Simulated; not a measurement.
## Hf (P6_3/mmc, 2 atoms in the cell): stress along the axis against strain, fitted and tested on a withheld row

System: Hf (P6_3/mmc, 2 atoms in the cell), 2 Hf in the cell. From the study “Hf (P6_3/mmc, 2 atoms in the cell) under uniaxial strain along c”.

Method: DFT LDA, scalar-relativistic, plane waves, PAW; PAW set soft_1. Settings shared by all rows: cutoff 420 eV, 15×15×8 k-mesh. Spin-orbit coupling is left out, which can matter for the heavy elements here. The PAW files were made for PBE; the program adapts parts of them to the functional of the run, but their partial waves stay those of PBE, an approximation that was not tested in this session. Only the zone centre was solved, so an instability at another wavevector cannot show here.

Stress is positive in compression; energies are extrapolated to zero smearing, and E0 is that at rest; the edges not held and the atoms are relaxed in each cell; all runs use 15×15×8 k points and Methfessel-Paxton smearing of 0.2 eV.

Computed values, one withheld:

```csv
strain (%),stress along the axis (GPa)
-4,7.45
-3,?
-2,3.61
-1,1.75
0,0.00
1,-1.63
2,-3.15
3,-4.58
4,-5.90
```

What stress along the axis should the row at strain = -3 % hold? Fit a suitable law to the other rows.

**Law.** Hooke's law makes the stress proportional to the strain at first, and higher-order elasticity bends the line, so a cubic is fitted; stress is positive in compression. In symbols, σ = c0 + c1 x + c2 x² + c3 x³, x in %, with stress along the axis in GPa.

**Fit.** Least squares on 8 rows gives c0 = 0.019765, c1 = -1.6936, c2 = 0.047649 and c3 = 0.0015723.

```csv
strain (%),computed,fit,computed − fit
-4,7.45,7.456,-0.006
-2,3.61,3.585,0.025
-1,1.75,1.759,-0.009
0,0.00,0.020,-0.020
1,-1.63,-1.625,-0.005
2,-3.15,-3.164,0.014
3,-4.58,-4.590,0.010
4,-5.90,-5.892,-0.008
```

The slope at zero strain gives a Young’s modulus of −100 c1 = 169 GPa along c.

**Prediction.** At strain = -3 % the law predicts 5.487 GPa. The computed value is 5.52 GPa, 0.033 above the prediction (0.6 % of it). The row lies between fitted rows, so this is an interpolation. The miss is 2.4 times the rms residual of the fit, 0.014.

Measured cost of this study's runs, whether or not they are used above (LDA, Hf, 2 atoms, k-mesh 15×15×8, cutoff 420 eV), all on 4 threads of Arm Neoverse V1, shared host:

| run | runs | wall time |
| --- | --- | --- |
| cell relaxation | 10 | 11 to 34 s each |
| DFPT phonons | 9 | 34 to 35 s each |

[Logs are printed without paths, hosts, clocks, repeated set-up lines and the standing remarks that a program may print on its own settings, such as how far it seeks lower states.]

[Hosts, paths, dates, database ids (printed as entryN), source tags and the programs' standing remarks are cut or masked in the printed files.]
